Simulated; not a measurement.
## Charge state −1 of Ta_Al in AlN (P6_3mc)

How does the lattice of AlN (P6_3mc) respond to Ta_Al at charge −1, and which states lie at the filling edge? The model is a cell of 72 host atoms with 1 Al taken out and 1 Ta put in.

Main program and level: unnamed code; plane-wave PAW DFT, r2SCAN; relaxation and single points of a defect supercell at fixed charge in a uniform background.

## 1. The structure

The cell holds 72 atoms: 35 Al, 36 N and 1 Ta. Cell: a = 9.320 Å, b = 9.320 Å, c = 9.956 Å, α = 90.0°, β = 90.0°, γ = 120.0°. It derives from AlN (space group P6_3mc). Nearest the centre at fractional (0.444, 0.556, 0.500): Ta34 at 0.00 Å, N11 at 1.89 Å, N43 at 1.89 Å, N35 at 1.89 Å, N40 at 1.90 Å, Al9 at 3.07 Å, Al13 at 3.07 Å, Al41 at 3.07 Å. The cell carries charge −1.

Structure file:

```xyz
72
Lattice="9.3196 0.0000 0.0000 -4.6598 8.0710 0.0000 0.0000 0.0000 9.9565" Properties=species:S:1:pos:R:3 pbc="T T T"
Al    1.5533    0.8968    2.4852
Al    0.0000    1.7936    4.9743
N     1.5533    0.8968    4.3848
N     0.0000    1.7936    1.8957
Al    1.5533    0.8968    7.4634
Al    0.0000    1.7936    9.9525
N     1.5533    0.8968    9.3631
N     0.0000    1.7936    6.8739
Al    0.0000    3.5871    2.4852
Al   -1.5533    4.4839    4.9743
N     0.0000    3.5871    4.3848
N    -1.5533    4.4839    1.8957
Al    0.0000    3.5871    7.4634
Al   -1.5533    4.4839    9.9525
N     0.0000    3.5871    9.3631
N    -1.5533    4.4839    6.8739
Al   -1.5533    6.2774    2.4852
Al   -3.1065    7.1742    4.9743
N    -1.5533    6.2774    4.3848
N    -3.1065    7.1742    1.8957
Al   -1.5533    6.2774    7.4634
Al   -3.1065    7.1742    9.9525
N    -1.5533    6.2774    9.3631
N    -3.1065    7.1742    6.8739
Al    4.6598    0.8968    2.4852
Al    3.1065    1.7936    4.9743
N     4.6598    0.8968    4.3848
N     3.1065    1.7936    1.8957
Al    4.6598    0.8968    7.4634
Al    3.1065    1.7936    9.9525
N     4.6598    0.8968    9.3631
N     3.1065    1.7936    6.8739
Al    3.1065    3.5871    2.4852
Ta    1.5533    4.4839    4.9743
N     3.1065    3.5871    4.3848
N     1.5533    4.4839    1.8957
Al    3.1065    3.5871    7.4634
Al    1.5533    4.4839    9.9525
N     3.1065    3.5871    9.3631
N     1.5533    4.4839    6.8739
Al    1.5533    6.2774    2.4852
Al    0.0000    7.1742    4.9743
N     1.5533    6.2774    4.3848
N     0.0000    7.1742    1.8957
Al    1.5533    6.2774    7.4634
Al    0.0000    7.1742    9.9525
N     1.5533    6.2774    9.3631
N     0.0000    7.1742    6.8739
Al    7.7663    0.8968    2.4852
Al    6.2130    1.7936    4.9743
N     7.7663    0.8968    4.3848
N     6.2130    1.7936    1.8957
Al    7.7663    0.8968    7.4634
Al    6.2130    1.7936    9.9525
N     7.7663    0.8968    9.3631
N     6.2130    1.7936    6.8739
Al    6.2130    3.5871    2.4852
Al    4.6598    4.4839    4.9743
N     6.2130    3.5871    4.3848
N     4.6598    4.4839    1.8957
Al    6.2130    3.5871    7.4634
Al    4.6598    4.4839    9.9525
N     6.2130    3.5871    9.3631
N     4.6598    4.4839    6.8739
Al    4.6598    6.2774    2.4852
Al    3.1065    7.1742    4.9743
N     4.6598    6.2774    4.3848
N     3.1065    7.1742    1.8957
Al    4.6598    6.2774    7.4634
Al    3.1065    7.1742    9.9525
N     4.6598    6.2774    9.3631
N     3.1065    7.1742    6.8739
```

Screening for the image-charge correction: ε∞ = (4.49, 4.49, 4.72), ε0 = (8.15, 8.15, 9.65), computed on the host (DFPT, PBEsol, on the r2SCAN cell), and a cell off the functional's own equilibrium shifts the ionic part.

The cell's shortest repeat is 9.3 Å.

Spin is on, and the cell's moment is fixed at 1 μB.

## 2. Geometry, r2SCAN

Random displacements of about 0.05 Å break the site symmetry at the start, so that the relaxation can reach a distorted minimum if there is one. Forces are taken at one point at (¼, ¼, ¼). The cell holds 1 electron more than the neutral one, with a uniform background that keeps it neutral on the whole. The electron count is odd, so at least one spin is unpaired; this run locks the moment at 1 μB.

The input, qm1_M1.relax/input.yaml:

```yaml
crystal:
  lattice:
    - [9.31956554, 9.0e-08, 0.0]
    - [-4.65978284, 8.07098046, 0.0]
    - [0.0, 0.0, 9.95647772]
  atoms:
    - { symbol: Al, position: [0.22222222, 0.11111111, 0.24960167] }
    - { symbol: Al, position: [0.11111111, 0.22222222, 0.49960167] }
    - { symbol: "N", position: [0.22222222, 0.11111111, 0.44039833] }
    - { symbol: "N", position: [0.11111111, 0.22222222, 0.19039833] }
    - { symbol: Al, position: [0.22222222, 0.11111111, 0.74960167] }
    - { symbol: Al, position: [0.11111111, 0.22222222, 0.99960167] }
    - { symbol: "N", position: [0.22222222, 0.11111111, 0.94039833] }
    - { symbol: "N", position: [0.11111111, 0.22222222, 0.69039833] }
    - { symbol: Al, position: [0.22222222, 0.44444444, 0.24960167] }
    - { symbol: Al, position: [0.11111111, 0.55555556, 0.49960167] }
    - { symbol: "N", position: [0.22222222, 0.44444444, 0.44039833] }
    - { symbol: "N", position: [0.11111111, 0.55555556, 0.19039833] }
    - { symbol: Al, position: [0.22222222, 0.44444444, 0.74960167] }
    - { symbol: Al, position: [0.11111111, 0.55555556, 0.99960167] }
    - { symbol: "N", position: [0.22222222, 0.44444444, 0.94039833] }
    - { symbol: "N", position: [0.11111111, 0.55555556, 0.69039833] }
    - { symbol: Al, position: [0.22222222, 0.77777778, 0.24960167] }
    - { symbol: Al, position: [0.11111111, 0.88888889, 0.49960167] }
    - { symbol: "N", position: [0.22222222, 0.77777778, 0.44039833] }
    - { symbol: "N", position: [0.11111111, 0.88888889, 0.19039833] }
    - { symbol: Al, position: [0.22222222, 0.77777778, 0.74960167] }
    - { symbol: Al, position: [0.11111111, 0.88888889, 0.99960167] }
    - { symbol: "N", position: [0.22222222, 0.77777778, 0.94039833] }
    - { symbol: "N", position: [0.11111111, 0.88888889, 0.69039833] }
    - { symbol: Al, position: [0.55555556, 0.11111111, 0.24960167] }
    - { symbol: Al, position: [0.44444444, 0.22222222, 0.49960167] }
    - { symbol: "N", position: [0.55555556, 0.11111111, 0.44039833] }
    - { symbol: "N", position: [0.44444444, 0.22222222, 0.19039833] }
    - { symbol: Al, position: [0.55555556, 0.11111111, 0.74960167] }
    - { symbol: Al, position: [0.44444444, 0.22222222, 0.99960167] }
    - { symbol: "N", position: [0.55555556, 0.11111111, 0.94039833] }
    - { symbol: "N", position: [0.44444444, 0.22222222, 0.69039833] }
    - { symbol: Al, position: [0.55555556, 0.44444444, 0.24960167] }
    - { symbol: Ta, position: [0.44444444, 0.55555556, 0.49960167] }
    - { symbol: "N", position: [0.55555556, 0.44444444, 0.44039833] }
    - { symbol: "N", position: [0.44444444, 0.55555556, 0.19039833] }
    - { symbol: Al, position: [0.55555556, 0.44444444, 0.74960167] }
    - { symbol: Al, position: [0.44444444, 0.55555556, 0.99960167] }
    - { symbol: "N", position: [0.55555556, 0.44444444, 0.94039833] }
    - { symbol: "N", position: [0.44444444, 0.55555556, 0.69039833] }
    - { symbol: Al, position: [0.55555556, 0.77777778, 0.24960167] }
    - { symbol: Al, position: [0.44444444, 0.88888889, 0.49960167] }
    - { symbol: "N", position: [0.55555556, 0.77777778, 0.44039833] }
    - { symbol: "N", position: [0.44444444, 0.88888889, 0.19039833] }
    - { symbol: Al, position: [0.55555556, 0.77777778, 0.74960167] }
    - { symbol: Al, position: [0.44444444, 0.88888889, 0.99960167] }
    - { symbol: "N", position: [0.55555556, 0.77777778, 0.94039833] }
    - { symbol: "N", position: [0.44444444, 0.88888889, 0.69039833] }
    - { symbol: Al, position: [0.88888889, 0.11111111, 0.24960167] }
    - { symbol: Al, position: [0.77777778, 0.22222222, 0.49960167] }
    - { symbol: "N", position: [0.88888889, 0.11111111, 0.44039833] }
    - { symbol: "N", position: [0.77777778, 0.22222222, 0.19039833] }
    - { symbol: Al, position: [0.88888889, 0.11111111, 0.74960167] }
    - { symbol: Al, position: [0.77777778, 0.22222222, 0.99960167] }
    - { symbol: "N", position: [0.88888889, 0.11111111, 0.94039833] }
    - { symbol: "N", position: [0.77777778, 0.22222222, 0.69039833] }
    - { symbol: Al, position: [0.88888889, 0.44444444, 0.24960167] }
    - { symbol: Al, position: [0.77777778, 0.55555556, 0.49960167] }
    - { symbol: "N", position: [0.88888889, 0.44444444, 0.44039833] }
    - { symbol: "N", position: [0.77777778, 0.55555556, 0.19039833] }
    - { symbol: Al, position: [0.88888889, 0.44444444, 0.74960167] }
    - { symbol: Al, position: [0.77777778, 0.55555556, 0.99960167] }
    - { symbol: "N", position: [0.88888889, 0.44444444, 0.94039833] }
    - { symbol: "N", position: [0.77777778, 0.55555556, 0.69039833] }
    - { symbol: Al, position: [0.88888889, 0.77777778, 0.24960167] }
    - { symbol: Al, position: [0.77777778, 0.88888889, 0.49960167] }
    - { symbol: "N", position: [0.88888889, 0.77777778, 0.44039833] }
    - { symbol: "N", position: [0.77777778, 0.88888889, 0.19039833] }
    - { symbol: Al, position: [0.88888889, 0.77777778, 0.74960167] }
    - { symbol: Al, position: [0.77777778, 0.88888889, 0.99960167] }
    - { symbol: "N", position: [0.88888889, 0.77777778, 0.94039833] }
    - { symbol: "N", position: [0.77777778, 0.88888889, 0.69039833] }
  host:
    repeats: [3, 3, 2]
    atoms:
      - { symbol: Al, position: [0.66666667, 0.33333333, 0.49920333] }
      - { symbol: Al, position: [0.33333333, 0.66666667, 0.99920333] }
      - { symbol: "N", position: [0.66666667, 0.33333333, 0.88079667] }
      - { symbol: "N", position: [0.33333333, 0.66666667, 0.38079667] }
total_charge: -1
basis:
  ecutwfc: 500
  xc_grid: 2
hamiltonian:
  xc: r2scan
  pseudopotentials: { kind: paw, paw: { folder: soft_1 } }
kpoints:
  mp_grid: { grid: [1, 1, 1], shift: [0.25, 0.25, 0.25] }
magnetization:
  spin_polarized: true
  initial_magnetization: 1
  spin_locking: { lock_magnetization: hard }
scf:
  occupations: { method: fixed }
  max_iter: 80
output:
  forces: true
  charged_corrections:
    epsilon: [4.49, 4.49, 4.72]
    static_epsilon: [8.15, 8.15, 9.65]
    defect_position: [0.444444, 0.555556, 0.499602]
relax:
  f_tol: 0.02
  max_steps: 80
  random_displacement: { amplitude: 0.05, seed: 8523 }
checkpoint:
  write: "../qm1_M1.relax.run"
  compress: false
  write_wavefunctions: true
  write_every: 100000
```

Command:

```
$ dft run input.yaml --threads 4 --pin off --max-ram 7536MiB --backend cpu --events-out ev --progress --plain --runs-dir out
```

Numbers of over 12 decimals in the logs are rounded to 6 here.

Output:

```text
[... repeated set-up lines and file paths are left out, and long positions are rounded to six places ...]
Warning: This run holds its total moment fixed (magnetization.spin_locking.lock_magnetization: hard) and mixes its density by anderson or broyden (scf.mixing.algorithm, typed or taken by auto). [...]
Engine: dft, aarch64-unknown-linux-gnu
Pseudopotentials: kind: paw
Pseudopotential: Al, paw, valence charge 3, recommended cutoff 500 eV (meta_gga), soft_1/Al.paw
Pseudopotential: N, paw, valence charge 5, recommended cutoff 500 eV (meta_gga), soft_1/N.paw
Pseudopotential: Ta, paw, valence charge 13, recommended cutoff 500 eV (meta_gga), soft_1/Ta.paw
Functional definition: r2SCAN
  parameter k0 = 0.174
  parameter k1 = 0.065
  parameter a1 = 4.9479
  exchange = r2scan_x(k0 = k0, k1 = k1, a1 = a1)
  correlation = r2scan_c
Crystal: 72 atoms, lattice volume = 748.907 Å³
Basis set: ecut = 500 eV, 18913 PW (Γ), exchange–correlation on 144×144×150 points (8 copies of the dense FFT grid, shifted against one another)
Bands: 222, of which v1, the nominal top of the filled ones, is band 150 counted from 1 (149 counted from 0)
Symmetry: 1 space group operations
k-points: 1
Non-local potential: Al, projectors of the file, l = 0: 2, l = 1: 2, l = 2: 1
Non-local potential: N, projectors of the file, l = 0: 2, l = 1: 2, l = 2: 1
Non-local potential: Ta, projectors of the file, l = 0: 3, l = 1: 2, l = 2: 2, l = 3: 1
PAW form: soft (Blöchl's): semilocal exchange-correlation on the pseudo side does not see the compensation charge
PAW frozen core: Al, regenerated for the run's functional (the file was generated under x = pbe(κ = 0.804, μ = 0.219515), c = pbe(β = 0.066725))
PAW frozen core: N, regenerated for the run's functional (the file was generated under x = pbe(κ = 0.804, μ = 0.219515), c = pbe(β = 0.066725))
PAW frozen core: Ta, regenerated for the run's functional (the file was generated under x = pbe(κ = 0.804, μ = 0.219515), c = pbe(β = 0.066725))
PAW one-centre angular grid: Al, 302 points (default); XC on 160 Gauss nodes
PAW one-centre angular grid: N, 302 points (default); XC on 160 Gauss nodes
PAW one-centre angular grid: Ta, 590 points (default); XC on 160 Gauss nodes
Initial density: superposition of atomic densities (chi_scale 0.1, normalization cell, long waves kept (reshape's long-wave potential 0.30 eV rms))
Starting moments: Σ|m| = 1 μB on 72 of 72 sites
Initial wavefunctions: pseudopotential atomic-orbital guess
Functional: x = r2scan, c = r2scan; τ floored in thin density (d = 2e-4 eV/Å³)
SCF iter   1: F=—  HF=-42846.739868 eV  |F-HF|=—  |Δ(HF+E_count)|=         —  Δρ=6.63e-2 (↑6.63e-2 ↓6.55e-2)  dr2=1.74e2  dr2_τ=4.94e0  dr2_m=2.49e-1  M=1.000 μB ∫|m|=1.014 μB  β_m=1.20  ethr=3.10e-3  ⟨swp⟩=4.0  Hψ=1508  notcnv=0  defer=136
preconditioner: auto → Resta (q_TF=auto, 2.341 Å⁻¹)  ε∞=3.4  [insulator: Δε(μ)=0.079 eV  Ē_g=14.985 eV  n_scr=162 (ndim 8)  ℏωp=23.1 eV  f_vac=0.000  ε∞_Penn≈3.4]
spin=Collinear: Resta preconditioning applied to the charge; magnetization (m = ρ↑ − ρ↓) channel mixes plain (no charge-response kernel on spin).
SCF iter   2: F=—  HF=-42813.560342 eV  |F-HF|=—  |Δ(HF+E_count)|=    3.32e1  Δρ=3.48e-2 (↑3.47e-2 ↓3.48e-2)  dr2=4.81e1  dr2_τ=3.72e-1  dr2_m=2.06e-2  M=1.000 μB ∫|m|=1.310 μB  β_m=1.20  ethr=3.10e-3  ⟨swp⟩=3.0  Hψ=775  notcnv=0  defer=137  κ⁻¹=1.0e0(r=1)
SCF iter   3: F=—  HF=-42809.132957 eV  |F-HF|=—  |Δ(HF+E_count)|=    4.43e0  Δρ=1.75e-2 (↑1.75e-2 ↓1.75e-2)  dr2=5.75e0  dr2_τ=6.96e-2  dr2_m=2.67e-2  M=1.000 μB ∫|m|=1.787 μB  β_m=1.20  ethr=3.10e-3  ⟨swp⟩=3.0  Hψ=786  notcnv=0  defer=133  κ⁻¹=6.9e-2(r=2)
SCF iter   4: F=—  HF=-42809.722406 eV  |F-HF|=—  |Δ(HF+E_count)|=   5.89e-1  Δρ=1.24e-2 (↑1.23e-2 ↓1.24e-2)  dr2=2.52e0  dr2_τ=3.61e-2  dr2_m=3.22e-3  M=1.000 μB ∫|m|=2.047 μB  β_m=1.20  ethr=1.92e-3  ⟨swp⟩=2.0  Hψ=398  notcnv=0  defer=139  κ⁻¹=9.7e-3(r=3)
SCF iter   5: F=—  HF=-42809.932604 eV  |F-HF|=—  |Δ(HF+E_count)|=   2.10e-1  Δρ=4.14e-3 (↑4.14e-3 ↓4.13e-3)  dr2=3.36e-1  dr2_τ=4.51e-3  dr2_m=2.32e-3  M=1.000 μB ∫|m|=2.270 μB  β_m=1.20  ethr=8.44e-4  ⟨swp⟩=3.0  Hψ=619  notcnv=0  defer=141  κ⁻¹=1.1e-3(r=4)
SCF iter   6: F=—  HF=-42809.963527 eV  |F-HF|=—  |Δ(HF+E_count)|=   3.09e-2  Δρ=1.30e-3 (↑1.30e-3 ↓1.22e-3)  dr2=3.52e-2  dr2_τ=7.22e-4  dr2_m=5.97e-4  M=1.000 μB ∫|m|=2.170 μB  β_m=1.20  ethr=1.13e-4  ⟨swp⟩=2.0  Hψ=467  notcnv=0  defer=141  κ⁻¹=4.4e-4(r=5)
SCF iter   7: F=—  HF=-42809.972919 eV  |F-HF|=—  |Δ(HF+E_count)|=   9.39e-3  Δρ=7.90e-4 (↑7.90e-4 ↓6.47e-4)  dr2=1.20e-2  dr2_τ=1.57e-4  dr2_m=2.03e-4  M=1.000 μB ∫|m|=2.143 μB  β_m=1.20  ethr=1.18e-5  ⟨swp⟩=3.0  Hψ=622  notcnv=0  defer=141  κ⁻¹=4.0e-5(r=6)
SCF iter   8: F=—  HF=-42809.973626 eV  |F-HF|=—  |Δ(HF+E_count)|=   7.07e-4  Δρ=4.82e-4 (↑4.82e-4 ↓4.60e-4)  dr2=4.54e-3  dr2_τ=5.54e-5  dr2_m=3.32e-5  M=1.000 μB ∫|m|=2.143 μB  β_m=1.20  ethr=4.00e-6  ⟨swp⟩=3.0  Hψ=622  notcnv=0  defer=141  κ⁻¹=1.5e-5(r=7)
SCF iter   9: F=—  HF=-42809.974295 eV  |F-HF|=—  |Δ(HF+E_count)|=   6.69e-4  Δρ=2.01e-4 (↑2.01e-4 ↓1.99e-4)  dr2=1.04e-3  dr2_τ=8.64e-6  dr2_m=9.18e-6  M=1.000 μB ∫|m|=2.136 μB  β_m=1.20  ethr=1.52e-6  ⟨swp⟩=2.0  Hψ=747  notcnv=0  defer=141  κ⁻¹=3.9e-6(r=8)
[...]
relax step  12: F+E_penalty+E_count = -42814.54585392 eV  Δ(F+E_penalty+E_count) = -1.641e-7 eV  max|allowed force component| = 8.316e-3 eV/Å  Δτ_max = 0.0000 Å  (3 SCF iters, accepted)
NSCF: frozen V_eff on 1 k-points
the band table was solved once a step of the walk had ended and its energy, with any forces and stress, was formed, with the checks that follow a solve (2435 applications of the Hamiltonian). They found nothing against the state; [...]
iter 1 solved again at ethr=1.76e-11 eV; its pass at ethr=3.10e-3 eV (dr2=5.25e-8 eV) is discarded
SCF iter   1: F=—  HF=-42814.545854 eV  |F-HF|=—  |Δ(HF+E_count)|=         —  Δρ=1.54e-6 (↑1.46e-6 ↓1.54e-6)  dr2=5.25e-8  dr2_τ=6.46e-10  dr2_m=9.26e-10  M=1.000 μB ∫|m|=2.259 μB  β_m=1.20  ethr=1.76e-11  ⟨swp⟩=1.0  Hψ=1238  notcnv=0
SCF iter   2: F=-42814.545854 eV  HF=-42814.545854 eV  |F-HF|=1.05e-8  |Δ(HF+E_count)|=   1.30e-8  Δρ=1.11e-6 (↑1.10e-6 ↓1.11e-6)  dr2=2.98e-8  dr2_τ=2.29e-10  dr2_m=1.54e-10  M=1.000 μB ∫|m|=2.259 μB  ethr=1.76e-11  ⟨swp⟩=3.0  Hψ=1045  notcnv=0
SCF 13 converged in 2 iterations: F = -42814.545854 eV  dr2 = 2.98e-8
NSCF: frozen V_eff on 1 k-points
the band table was solved once a step of the walk had ended and its energy, with any forces and stress, was formed, with the checks that follow a solve (1592 applications of the Hamiltonian). They found nothing against the state; [...]
SCF converged after 2 iterations
Stability not checked: this state was not tested for a lower state beside it, because the mixer in use, unlike msr1, does not test its closes by its own steps (another_mixer; see scf.mixing.algorithm and scf.lower_state_search)
Magnetization: 1.0000 μB (150.0000 up, 149.0000 down)
Absolute magnetization: 2.2794 μB (∫|ρ↑−ρ↓|, with the PAW one-centre terms)
Spin contamination: 0.8106 ħ² per cell (⟨S²⟩ above its minimum at these occupations)
Per-site moments (μB) at R_I (Å): [(6.458183660869872e-5, 0.775817), (-0.00658453, 0.763551), (-0.025546, 0.767711), [... 69 left out ...]
Free energy (F): -42814.545854 eV
Harris-Foulkes:  -42814.545854 eV  (|F-HF|=1.05e-8)
Internal energy: -42814.545854 eV  (E = F + TS)
E sigma→0 (E₀):  -42814.545854 eV
Fermi energy:    11.194094 (↑ 11.138687, ↓ 11.194094) eV
--- Per-component energies (eV) ---
  E_band       = 253.027715
  E_kinetic    = 6081.007961
  E_local      = -8736.644052  (includes V_loc(G=0)·N_el)
  E_nonlocal   = 1555.417406
  E_hartree    = 3297.490891
  E_xc         = -3750.270606
  E_vxc        = -4491.033049  (∫ρ·V_xc dr)
  E_paw        = -29640.166752  (= ΣΔE_a)
  E_vpaw       = -989.827102  (= ΣTr[D̂ρ^β])
  E_aug_tail   = 0.000410  (compensation charges beyond the density's cutoff)
  E_vtau       = 239.124364  (kinetic-family band-sum trace: ∫τ·v_τ [+ j·A + Jᵃ·Aᵃ] dr)
  E_ewald      = -11617.456458
  E_core_change = -3.924654  (= ΣΔE_core)
  E_smearing   = -0.000000  (= −TS)
  E_closure    = 0.000000  (closes the sum)
  E_deformation_potential = -17.562646  (in the stress; not in F)
  Σ components = -42814.545854   (vs F -42814.545854, Δ=0.00e0)
--- Forces (eV/Å), atoms counted from 1 ---
  atom   1  Al    -0.00110289     0.00172458    -0.00064968
  atom   2  Al     0.00250097    -0.00318484     0.00602909
  [... 6 atoms left out ...]
  atom   9  Al    -0.00019565    -0.00019925    -0.00577588
  [... 1 atom left out ...]
  atom  11  N     -0.00616175     0.00287023     0.00091100
  [... 1 atom left out ...]
  atom  13  Al    -0.00257853    -0.00344452     0.00283216
  [... 20 atoms left out ...]
  atom  34  Ta     0.00095516     0.00830367    -0.00300461
  atom  35  N      0.00549484     0.00062354     0.00403147
  [... 1 atom left out ...]
  atom  37  Al     0.00147425    -0.00242138     0.00276877
  [... 2 atoms left out ...]
  atom  40  N      0.00143069     0.00185340    -0.00267416
  atom  41  Al     0.00079683    -0.00128944     0.00172611
  [... 1 atom left out ...]
  atom  43  N      0.00123276    -0.00137498     0.00534548
  [... 1 atom left out ...]
  atom  45  Al     0.00025407     0.00208560     0.00189046
  [... 27 atoms left out ...]
  max |Σ_I F_I| component: 6.22e-2 eV/Å
--- Charged-cell corrections in eV (Makov–Payne, q = -1.000 e, ε = [8.150, 8.150, 9.650]) ---
  F (periodic)     = -42814.545854  (uncorrected; the corrections below are reported, never added to it)
  E_corr1          = +0.262777  (monopole, q²α_M/2ε̄L, of the cell on which ε is isotropic)
  F Makov-Payne    = -42814.283076  (F + E_corr1; no measured alignment; for a localised charge, not one spread in a band: unchecked)
  no potential alignment in this run, which stands beside a crystal: run the host's input off dft write-host-input, and read the two finished runs by dft place-levels (neither reads a slab, a wire or a sheet, whose cell leaves a vacuum)
--- Band table (eV) ---
  k-point 0 ↑: bands = ["-59.1099", "-25.4435", "-25.3667", "-25.0417", [... 214 left out ...] "18.0632", "18.1381", "18.2260", "18.3215"]
  k-point 0 ↓: bands = ["-58.7022", "-24.8094", "-24.7417", "-24.3902", [... 214 left out ...] "18.0657", "18.1429", "18.2459", "18.3218"]
--- Relaxed structure (12 steps of the walk, 11 accepted, 0 SCFs on fresh bases) ---
  F+E_penalty+E_count = -42814.54585392 eV   max|allowed force component| = 8.316e-3 eV/Å
  atoms:
    - { symbol: Al, position: [0.222421, 0.110772, 0.249060] }
    - { symbol: Al, position: [0.117724, 0.224969, 0.503427] }
    [... 6 atoms left out ...]
    - { symbol: Al, position: [0.214172, 0.440103, 0.245064] }
    [... 1 atom left out ...]
    - { symbol: N, position: [0.188170, 0.431971, 0.429612] }
    [... 1 atom left out ...]
    - { symbol: Al, position: [0.226059, 0.445279, 0.748650] }
    [... 20 atoms left out ...]
    - { symbol: Ta, position: [0.437123, 0.539856, 0.469206] }
    - { symbol: N, position: [0.577439, 0.431434, 0.429506] }
    [... 1 atom left out ...]
    - { symbol: Al, position: [0.553208, 0.445141, 0.748661] }
    [... 2 atoms left out ...]
    - { symbol: N, position: [0.446699, 0.558744, 0.696319] }
    - { symbol: Al, position: [0.558017, 0.782114, 0.251835] }
    [... 1 atom left out ...]
    - { symbol: N, position: [0.566813, 0.800260, 0.439823] }
    [... 1 atom left out ...]
    - { symbol: Al, position: [0.555674, 0.777300, 0.750255] }
    [... 27 atoms left out ...]
```

Wall time 5 min (4 threads of Arm Neoverse V2, shared host); peak memory 2.7 GiB.

(Part 1 of 2 ends here.)

[Logs are printed without paths, hosts, clocks, repeated set-up lines and the standing remarks that a program may print on its own settings, such as how far it seeks lower states.]

[Hosts, paths, dates, database ids (printed as entryN), source tags and the programs' standing remarks are cut or masked in the printed files.]

[A defect's name tells the site on which it was built; relaxed atoms can leave that site.]

[For some hosts the program warned that the k-mesh of the response run may be too coarse for force constants and the static dielectric constant; such warnings are not shown here.]
